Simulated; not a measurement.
Planning a run of the program on GeAs (layers cut from the bulk crystal). The input:

```yaml
crystal:
  lattice:
    - [3.7769967019, 0.001465152, 0.0]
    - [1.8825768988, 10.9435206287, 0.0]
    - [0.0, 0.0, 33.4]
  atoms:
    - { symbol: As, position: [0.3377932752, 0.3240235495, 0.4238477676] }
    - { symbol: As, position: [0.6803630536, 0.6384978353, 0.4439138007] }
    - { symbol: As, position: [0.9953920771, 0.0086120656, 0.4461584969] }
    - { symbol: Ge, position: [0.7899995234, 0.4194309707, 0.4596190382] }
    - { symbol: Ge, position: [0.4295426329, 0.1405492731, 0.4664212693] }
    - { symbol: Ge, position: [0.1626127638, 0.6742427213, 0.4903504777] }
    - { symbol: Ge, position: [0.0547098829, 0.8904017854, 0.5096495223] }
    - { symbol: Ge, position: [0.7877800137, 0.4240952335, 0.5335787307] }
    - { symbol: Ge, position: [0.4273231233, 0.145213536, 0.5403809618] }
    - { symbol: As, position: [0.2219305696, 0.556032441, 0.5538415031] }
    - { symbol: As, position: [0.5369595931, 0.9261466714, 0.5560861993] }
    - { symbol: As, position: [0.8795293714, 0.2406209572, 0.5761522324] }
  periodic: [true, true, false]
kpoints:
  mp_grid: { grid: [4, 2, 1] }
hamiltonian:
  xc: pbe
  pseudopotentials: { kind: paw, paw: { folder: soft_1 } }
scf:
  occupations: { method: fixed }
gw:
  n_empty_bands: 155
  ecut_chi: 13.5
  qp_bands: [v4, c4]
  qp_kpoints: band_edges
  screening: { model: contour_deformation }
```

```sh
dft run input.yaml --threads 4 --pin off --max-ram 17510MiB --backend cpu --events-out ev --progress --plain --runs-dir out
```

How long will it take on 4 threads of Intel Xeon Platinum 8488C (Sapphire Rapids), shared host, and how much memory?

It took 2.6 min; on shared hardware allow 77 s to 5.2 min. Peak host memory was 4.6 GiB. The sizes that set the cost: 27097 plane waves a state, 6 irreducible k points, 242 bands summed, 147 plane waves in the screening and 11 SCF cycles.

The screening grows as filled bands × empty bands × pairs of k points, times the square of the screening basis for the matrix.

[Paths, hosts, dates, memory and timing lines, banners, echoed tables and standing remarks are left out of the program output.]

[Logs are printed without paths, hosts, clocks, repeated set-up lines and the standing remarks that a program may print on its own settings, such as how far it seeks lower states.]

[Runs of the session that timed out or met a known fault of the program may be left out.]

[Cells called generated may have been cut or substituted from an entry of the Crystallography Open Database or the Materials Project.]

[Hosts, paths, dates, database ids (printed as entryN), source tags and the programs' standing remarks are cut or masked in the printed files.]
